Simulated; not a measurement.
## Screening in LiTaO3 (R3c)

Wanted: ε∞ of LiTaO3 (R3c) from perturbation theory, a sum over states and the RPA step of G0W0, with cost.

Method: linear response on LDA, plane waves, PAW.

## (1) The structure

Symmetry: R3c, No. 161, trigonal system. The conventional cell has a = 5.154 Å, b = 5.154 Å, c = 13.783 Å, α = 90.00°, β = 90.00°, γ = 120.00°. Nearest to Li lie 6 O at 2.04 to 2.31 Å. Ta has 6 O at 1.91 to 2.07 Å nearest. Nearest to O lie 2 Ta at 1.91 to 2.07 Å and 2 Li at 2.04 to 2.31 Å. Farther neighbours and most contacts between anions are not listed.

The cell and positions come from the Crystallography Open Database and are kept as given unless a step says otherwise. Spin-orbit coupling is left out unless a step names it. The default PAW set here is soft_2. Its files were made with PBE.

## (2) Response to a homogeneous field

The response to a uniform field gives ε∞, a yardstick for the screening that GW builds on its mesh.

This step: dielectric response by perturbation theory, LDA, plane waves, PAW.

The input, input.yaml:

```yaml
crystal:
  lattice:
    - [2.577, 1.4878316437, 4.5943333333]
    - [-2.577, 1.4878316437, 4.5943333333]
    - [0.0, -2.9756632874, 4.5943333333]
  atoms:
    - { symbol: Li, position: [0.2808, 0.2808, 0.2808] }
    - { symbol: Li, position: [0.7808, 0.7808, 0.7808] }
    - { symbol: Ta, position: [0.0009, 0.0009, 0.0009] }
    - { symbol: Ta, position: [0.5009, 0.5009, 0.5009] }
    - { symbol: O, position: [0.11927, 0.3637, 0.72643] }
    - { symbol: O, position: [0.72643, 0.11927, 0.3637] }
    - { symbol: O, position: [0.3637, 0.72643, 0.11927] }
    - { symbol: O, position: [0.22643, 0.8637, 0.61927] }
    - { symbol: O, position: [0.8637, 0.61927, 0.22643] }
    - { symbol: O, position: [0.61927, 0.22643, 0.8637] }
kpoints:
  mp_grid: { grid: [6, 6, 6] }
hamiltonian:
  xc: lda
scf:
  occupations: { method: fixed }
dielectric: {}
```

Started as:

```console
> dft run input.yaml --threads 3 --pin off --max-ram 92160MiB --backend cuda --events-out ev --progress --plain --runs-dir out --devices 1 --max-vram 13GiB  # rebuilt from the run's record
```

Numbers of over 12 decimals in the logs are rounded to 6 here.

Log:

```text
GPUs: using 1 of 1 available (devices: 1).
Engine: dft, x86_64-unknown-linux-gnu
Pseudopotentials: kind: paw
Pseudopotential: Li, paw, valence charge 3, recommended cutoff 420 eV (normal), Li.paw
Pseudopotential: Ta, paw, valence charge 13, recommended cutoff 420 eV (normal), Ta.paw
Pseudopotential: O, paw, valence charge 6, recommended cutoff 420 eV (normal), O.paw
Functional definition: SPW92
  exchange = slater_x
  correlation = pw_c
device memory: the entry about to start is reckoned to put 2.7 GiB on a device that reports 49.3 GiB free (of which the cap on the GPU budget leaves the run 13.0 GiB)
GPU FFT provider: cuFFT
GPU libraries: cuBLAS 13.8.2, cuFFT 12.4.0, cuSOLVER 12.3.4
Crystal: 10 atoms, lattice volume = 105.692 Å³
Basis set: ecut = 420 eV, 2079 PW (Γ), exchange–correlation on 80×80×80 points (8 copies of the dense FFT grid, shifted against one another)
Bands: 44, of which v1, the nominal top of the filled ones, is band 34 counted from 1 (33 counted from 0)
Symmetry: 6 space group operations
k-points: 68 of 216 (irreducible under 2 space group operations, time reversal used)
Non-local potential: Li, projectors of the file, l = 0: 3, l = 1: 2, l = 2: 1
Non-local potential: Ta, projectors of the file, l = 0: 3, l = 1: 2, l = 2: 2, l = 3: 1
Non-local potential: O, projectors of the file, l = 0: 2, l = 1: 2, l = 2: 1
PAW form: soft (Blöchl's): semilocal exchange-correlation on the pseudo side does not see the compensation charge
PAW frozen core: Ta, regenerated for the run's functional, and the local potential with it (the file was generated under x = pbe(κ = 0.804, μ = 0.219515), c = pbe(β = 0.066725))
PAW frozen core: O, regenerated for the run's functional, and the local potential with it (the file was generated under x = pbe(κ = 0.804, μ = 0.219515), c = pbe(β = 0.066725))
PAW one-centre angular grid: Li, 110 points (default); XC on 64 Gauss nodes
PAW one-centre angular grid: Ta, 590 points (default); XC on 64 Gauss nodes
PAW one-centre angular grid: O, 110 points (default); XC on 64 Gauss nodes
Initial density: superposition of atomic densities (neutral atoms: chi_scale 0, normalization atom), corrected by the library's trained network
Initial wavefunctions: pseudopotential atomic-orbital guess
GPU buffer pool allocated for 64000 grid points (all kernels)
GPU transforms: local potential and band sums: pruned to the plane-wave sphere, on 40×40×40
Functional: x = slater, c = lda
SCF iter   1: F=—  HF=-23112.874946 eV  |F-HF|=—  |Δ(HF+E_count)|=         —  Δρ=2.06e-2  dr2=4.29e-1  ethr=1.77e-3  ⟨swp⟩=5.0  Hψ=10966  notcnv=0  defer=517
preconditioner: auto → Resta (q_TF=auto, 2.535 Å⁻¹)  ε∞=5.2  [insulator: Δε(μ)=3.482 eV  Ē_g=12.227 eV  n_scr=26 (ndim 8)  ℏωp=25.0 eV  f_vac=0.018  ε∞_Penn≈5.2]
SCF iter   2: F=—  HF=-23112.773768 eV  |F-HF|=—  |Δ(HF+E_count)|=   1.01e-1  Δρ=6.54e-3  dr2=2.12e-2  ethr=6.30e-4  ⟨swp⟩=2.0  Hψ=4844  notcnv=0  defer=541
SCF iter   3: F=—  HF=-23112.767285 eV  |F-HF|=—  |Δ(HF+E_count)|=   6.48e-3  Δρ=2.35e-3  dr2=3.08e-3  ethr=3.12e-5  ⟨swp⟩=2.0  Hψ=4411  notcnv=0  defer=543
SCF iter   4: F=—  HF=-23112.766176 eV  |F-HF|=—  |Δ(HF+E_count)|=   1.11e-3  Δρ=4.59e-4  dr2=1.77e-4  ethr=4.53e-6  ⟨swp⟩=2.0  Hψ=5039  notcnv=0  defer=543
SCF iter   5: F=—  HF=-23112.765880 eV  |F-HF|=—  |Δ(HF+E_count)|=   2.95e-4  Δρ=5.91e-5  dr2=6.09e-6  ethr=2.61e-7  ⟨swp⟩=2.1  Hψ=4357  notcnv=0  defer=266
SCF iter   6: F=—  HF=-23112.766034 eV  |F-HF|=—  |Δ(HF+E_count)|=   1.54e-4  Δρ=2.03e-5  dr2=6.27e-7  ethr=8.95e-9  ⟨swp⟩=3.0  Hψ=4998  notcnv=0  defer=266
SCF iter   7: F=—  HF=-23112.766034 eV  |F-HF|=—  |Δ(HF+E_count)|=   1.68e-8  Δρ=3.71e-6  dr2=1.70e-8  ethr=9.23e-10  ⟨swp⟩=2.5  Hψ=4558  notcnv=0  defer=266
SCF iter   8: F=—  HF=-23112.766034 eV  |F-HF|=—  |Δ(HF+E_count)|=  3.67e-10  Δρ=5.87e-7  dr2=4.46e-10  ethr=2.50e-11  ⟨swp⟩=2.5  Hψ=5001  notcnv=0  defer=266
SCF iter   9: F=-23112.766034 eV  HF=-23112.766034 eV  |F-HF|=7.28e-12  |Δ(HF+E_count)|=  3.64e-11  Δρ=1.09e-7  dr2=1.44e-11  ethr=1.00e-12  ⟨swp⟩=10.7  Hψ=10300  notcnv=0
SCF 1 converged in 9 iterations: F = -23112.766034 eV  dr2 = 1.44e-11
  greatest PAW one-centre occupation: 1.000 electrons in one spin orbital (limit 2), on the Ta atom at site 3 (counted from 0), in its partial waves of l = 0
the response reads at least the filled bands of the reference SCF and the lowest empty band at each k-point, and that SCF's band table does not vouch for those bands. The notice of the band table in this run's record says why
device memory: the entry about to start is reckoned to put 0.7 GiB on a device that reports 52.1 GiB free (of which the cap on the GPU budget leaves the run 12.9 GiB)
NSCF: frozen V_eff on 1 k-points
device memory: the entry about to start is reckoned to put 0.7 GiB on a device that reports 52.0 GiB free (of which the cap on the GPU budget leaves the run 12.9 GiB)
NSCF: frozen V_eff on 1 k-points
device memory: the entry about to start is reckoned to put 0.7 GiB on a device that reports 51.5 GiB free (of which the cap on the GPU budget leaves the run 12.9 GiB)
NSCF: frozen V_eff on 1 k-points
device memory: the entry about to start is reckoned to put 0.7 GiB on a device that reports 51.5 GiB free (of which the cap on the GPU budget leaves the run 12.9 GiB)
NSCF: frozen V_eff on 1 k-points
device memory: the entry about to start is reckoned to put 0.7 GiB on a device that reports 51.0 GiB free (of which the cap on the GPU budget leaves the run 12.9 GiB)
NSCF: frozen V_eff on 1 k-points
device memory: the entry about to start is reckoned to put 0.1 GiB (of the 0.2 GiB reckoned in all, the device holds 0.1 GiB already) on a device that reports 51.0 GiB free (of which the cap on the GPU budget leaves the run 12.9 GiB)
device memory: the entry about to start is reckoned to put 2.1 GiB (of the 2.3 GiB reckoned in all, the device holds 0.1 GiB already) on a device that reports 50.9 GiB free (of which the cap on the GPU budget leaves the run 12.9 GiB)
DFPT response loops at Γ: preconditioner auto → none (the input reference at scf.mixing.eps_inf says where Resta's filter doesn't serve); β = 0.50; Broyden in place of MSR1
SCF converged after 9 iterations
Free energy (F): -23112.766034 eV
Harris-Foulkes:  -23112.766034 eV  (|F-HF|=7.28e-12)
Internal energy: -23112.766034 eV  (E = F + TS)
E sigma→0 (E₀):  -23112.766034 eV
Fermi energy:    7.314589 eV
--- Per-component energies (eV) ---
  E_band       = -607.174414
  E_kinetic    = 1816.852313
  E_local      = -4002.345947  (includes V_loc(G=0)·N_el)
  E_nonlocal   = 273.767779
  E_hartree    = 1389.491863
  E_xc         = -888.485735
  E_vxc        = -993.340761  (∫ρ·V_xc dr)
  E_paw        = -17218.736145  (= ΣΔE_a)
  E_vpaw       = -481.107051  (= ΣTr[D̂ρ^β])
  E_aug_tail   = 0.015459  (compensation charges beyond the density's cutoff)
  E_ewald      = -4484.424955
  E_core_change = 1.099334  (= ΣΔE_core)
  E_smearing   = -0.000000  (= −TS)
  E_closure    = 0.000000  (closes the sum)
  Σ components = -23112.766034   (vs F -23112.766034, Δ=0.00e0)
--- Band table (eV; the first three rows and the last of 68) ---
  k-point 0: bands = [... 30 lower, 6.8223, 6.9412, 7.2942, 7.2942, 11.0900, 11.0900, 11.4428, 13.1786, ... 6 higher]
  k-point 1: bands = [... 30 lower, 6.9317, 6.9933, 7.1624, 7.2319, 11.2240, 11.2476, 11.5927, 13.1882, ... 6 higher]
  k-point 2: bands = [... 30 lower, 6.8825, 6.9760, 7.1032, 7.2094, 11.5233, 11.6498, 12.1027, 12.8286, ... 6 higher]
  k-point 67: bands = [... 30 lower, 7.0102, 7.0102, 7.0102, 7.0102, 12.4671, 12.4671, 12.7705, 12.7705, ... 6 higher]
--- Dielectric response (ions clamped): 2 representative field directions + reference, on 68 of 216 k-points (Σ response iterations 17) ---
  k mesh reduced under 2 symmetry operations, with k and −k counted as one. Each operation leaves every solved perturbation unchanged. A smaller set is not considered because the run solves the response to a homogeneous field
  ε∞ (high-frequency dielectric tensor):
        5.054056    -0.000000     0.000000
        0.000000     5.054056     0.000000
        0.000000     0.000000     5.116411
  Born effective charges Z* (e; rows j = field, columns β = displacement):
    site 0:
         1.17172   -0.17234    0.00000
         0.17234    1.17172    0.00000
         0.00000   -0.00000    1.04243
    site 1:
         1.17172    0.17234    0.00000
        -0.17234    1.17172    0.00000
         0.00000    0.00000    1.04243
    site 2:
         7.22317    1.49538    0.00000
        -1.49538    7.22317   -0.00000
         0.00000    0.00000    7.17824
    site 3:
         7.22317   -1.49538    0.00000
         1.49538    7.22317    0.00000
         0.00000   -0.00000    7.17824
    site 4:
        -1.64079    0.17081    0.10160
         0.21801   -3.95581   -1.82957
         0.15396   -1.81823   -2.74022
    site 5:
        -3.20869   -1.12324    1.53366
        -1.07604   -2.38791    1.00278
         1.49765    1.04245   -2.74022
    site 6:
        -3.54542    0.88163   -1.63526
         0.92883   -2.05118    0.82680
        -1.65161    0.77578   -2.74022
    site 7:
        -3.54542   -0.88163    1.63526
        -0.92883   -2.05118    0.82680
         1.65161    0.77578   -2.74022
    site 8:
        -1.64079   -0.17081   -0.10160
        -0.21801   -3.95581   -1.82957
        -0.15396   -1.81823   -2.74022
    site 9:
        -3.20869    1.12324   -1.53366
         1.07604   -2.38791    1.00278
        -1.49765    1.04245   -2.74022
  Z* charge neutrality: 1.170e-4 e pre-enforcement
  k-mesh period / interband length: 32.8 Å / 1.53 Å = 21.43 at k = (0.0000, 0.0000, 0.0000), direct gap 3.796 eV — 14 or more, which is no proof of convergence
```

Run time: 25 s. Hardware: 1 × NVIDIA H100 80GB HBM3 (shared by 6 runs) with 3 threads of AMD EPYC 7R13 (Zen 3), shared host; peak memory 1.8 GiB.

The column dr2 measures how far the density is from self-consistency, as an energy; F and HF (Harris–Foulkes) agree once it is small.

One over ε∞ averages 0.20, somewhat under the quarter of exact exchange in PBE0.

High-frequency dielectric tensor:

```
5.05 0.00 0.00
0.00 5.05 0.00
0.00 0.00 5.12
```

Born effective charge (e), principal values of the symmetric part by kind of site:

```
atom  atoms with these values    low  middle   high   mean
 Li1                        2   1.04    1.17   1.17   1.13
 Ta3                        2   7.18    7.22   7.22   7.21
  O5                        6  -5.29   -1.63  -1.43  -2.78
```

In full for Ta3:

```
 7.22  1.50  0.00
-1.50  7.22  0.00
 0.00  0.00  7.18
```

## (3) Independent-particle spectrum

The independent-particle spectrum shows where the oscillator strength lies, before excitons and local fields.

This step: independent-particle optics on LDA, plane waves, PAW.

Changes to input.yaml since step 2:

```diff
@@ -22,2 +22,4 @@
   occupations: { method: fixed }
-dielectric: {}
+  n_extra_bands: 72
+output:
+  optics: { e_range: [0, 25], de: 0.1, sigma: 0.2 }
```

Log:

```text
[...]
GPUs: using 1 of 1 available (devices: 1).
[...]
GPU FFT provider: cuFFT
GPU libraries: cuBLAS 13.8.2, cuFFT 12.4.0, cuSOLVER 12.3.4
Crystal: 10 atoms, lattice volume = 105.692 Å³
Basis set: ecut = 420 eV, 2079 PW (Γ)
Bands: 106, of which v1, the nominal top of the filled ones, is band 34 counted from 1 (33 counted from 0)
Symmetry: 6 space group operations
[...]
k-points: 32 of 216 (time reversal used)
[...]
GPU buffer pool allocated for 64000 grid points (all kernels)
[...]
SCF iter   1: F=—  HF=-23112.874112 eV  |F-HF|=—  |Δ(HF+E_count)|=         —  Δρ=2.05e-2  dr2=4.26e-1  ethr=1.77e-3  ⟨swp⟩=4.0  Hψ=11959  notcnv=0  defer=2158
[...]
SCF iter   9: F=-23112.766031 eV  HF=-23112.766031 eV  |F-HF|=7.28e-12  |Δ(HF+E_count)|=    0.00e0  Δρ=5.98e-8  dr2=3.45e-12  ethr=1.00e-12  ⟨swp⟩=12.2  Hψ=23841  notcnv=0
SCF 1 converged in 9 iterations: F = -23112.766031 eV  dr2 = 3.45e-12
[...]
Optics k sum: 0 of 32 k-points
Optics k sum: 2 of 32 k-points
[...]
Optics k sum: 32 of 32 k-points
[...]
SCF converged after 9 iterations
Free energy (F): -23112.766031 eV
[...]
Internal energy: -23112.766031 eV  (E = F + TS)
E sigma→0 (E₀):  -23112.766031 eV
Fermi energy:    7.314588 eV
[...]
--- Band table (eV; the first three rows and the last of 32) ---
  k-point 0: bands = [... 30 lower, 6.8223, 6.9412, 7.2942, 7.2942, 11.0900, 11.0900, 11.4428, 13.1786, ... 68 higher]
  k-point 1: bands = [... 30 lower, 6.9317, 6.9933, 7.1624, 7.2319, 11.2240, 11.2476, 11.5927, 13.1882, ... 68 higher]
  k-point 2: bands = [... 30 lower, 6.8825, 6.9760, 7.1032, 7.2094, 11.5233, 11.6498, 12.1027, 12.8286, ... 68 higher]
  k-point 31: bands = [... 30 lower, 7.0102, 7.0102, 7.0102, 7.0102, 12.4671, 12.4671, 12.7705, 12.7705, ... 68 higher]
```

Run time: 34 s. Hardware: 1 × NVIDIA H100 80GB HBM3 (shared by 6 runs) with 3 threads; peak memory 2 GiB; 61 s of CPU time.

This step gave:

| Item | Value |
| --- | --- |
| ε∞ without local fields (xx, yy, zz) | 5.449, 5.449, 5.329 |
| electrons in the f-sum (xx, yy, zz) | 50.50, 50.50, 50.50 |
| bands in the explicit sum (the static value is completed to all bands) | 106 |

The sum gives ε∞ = 5.45 and 5.33 without local fields.

The ε₂ has structure finer than the step of the table below, so its rows give means over 1 eV, whole bins alone (the curve runs from 0 to 25 eV). Peaks (eV: height): xx=yy 5.6: 8.90, 9.2: 4.64; zz 4.7: 10.1, 5.9: 8.30, 9.2: 5.46.

Independent particles, no local fields, Gaussian width 0.2 eV. Table of ε₂ by photon energy; means over each step:

| photon energy (eV) | xx=yy | zz |
| --- | --- | --- |
| 3 | 3.0e-4 | 3.4e-5 |
| 4 | 2.05 | 2.13 |
| 5 | 8.26 | 8.14 |
| 6 | 7.66 | 7.06 |
| 7 | 3.34 | 2.71 |
| 8 | 2.04 | 2.09 |
| 9 | 3.87 | 4.21 |
| 10 | 4.05 | 3.78 |
| 11 | 3.52 | 3.72 |
| 12 | 2.81 | 2.49 |
| 13 | 2.42 | 2.43 |
| 14 | 2.21 | 2.00 |
| 15 | 1.73 | 1.48 |
| 16 | 1.52 | 1.54 |
| 17 | 1.75 | 1.63 |
| 18 | 1.46 | 1.72 |
| 19 | 1.41 | 1.41 |
| 20 | 1.32 | 1.41 |
| 21 | 1.34 | 1.42 |
| 22 | 0.897 | 0.825 |
| 23 | 0.694 | 0.581 |
| 24 | 0.596 | 0.492 |

The loss function has structure finer than the step of the table below, so its rows give means over 0.5 eV, whole bins alone (the curve runs from 0 to 25 eV). Peaks (eV: height): xx=yy 7.40: 0.386, 22.50: 1.45, 23.80: 1.47; zz 7.10: 0.432, 22.60: 1.64.

Independent particles, no local fields, Gaussian width 0.2 eV. Loss function against photon energy; means over each step:

```
photon energy (eV)   xx=yy       zz
               3.0       0        0
               3.5  4.1e-4   1.0e-4
               4.0  0.0107  0.00751
               4.5  0.0419   0.0435
               5.0  0.0720   0.0992
               5.5  0.0936    0.108
               6.0   0.122    0.126
               6.5   0.197    0.212
               7.0   0.307    0.386
               7.5   0.361    0.297
               8.0   0.237    0.187
               8.5   0.152    0.142
               9.0   0.150    0.132
               9.5   0.201    0.210
              10.0   0.217    0.240
              10.5   0.262    0.259
              11.0   0.269    0.241
              11.5   0.298    0.314
              12.0   0.359    0.413
              12.5   0.377    0.417
              13.0   0.411    0.386
              13.5   0.417    0.415
              14.0   0.444    0.510
              14.5   0.519    0.604
              15.0   0.580    0.636
              15.5   0.601    0.589
              16.0   0.617    0.546
              16.5   0.537    0.506
              17.0   0.517    0.562
              17.5   0.587    0.539
              18.0   0.664    0.511
              18.5   0.675    0.628
              19.0   0.658    0.684
              19.5   0.730    0.706
              20.0   0.722    0.656
              20.5   0.685    0.696
              21.0   0.736    0.688
              21.5   0.872    0.760
              22.0    1.11     1.23
              22.5    1.40     1.59
              23.0    1.30     1.55
              23.5    1.35     1.55
              24.0    1.38     1.31
              24.5    1.24     1.11
```

[end of part 1 of 2]

[Paths, hosts, dates, memory and timing lines, banners, echoed tables and standing remarks are left out of the program output.]

[Logs are printed without paths, hosts, clocks, repeated set-up lines and the standing remarks that a program may print on its own settings, such as how far it seeks lower states.]

[Runs of the session that timed out or met a known fault of the program may be left out.]

[Cells called generated may have been cut or substituted from an entry of the Crystallography Open Database or the Materials Project.]

[Hosts, paths, dates, database ids (printed as entryN), source tags and the programs' standing remarks are cut or masked in the printed files.]
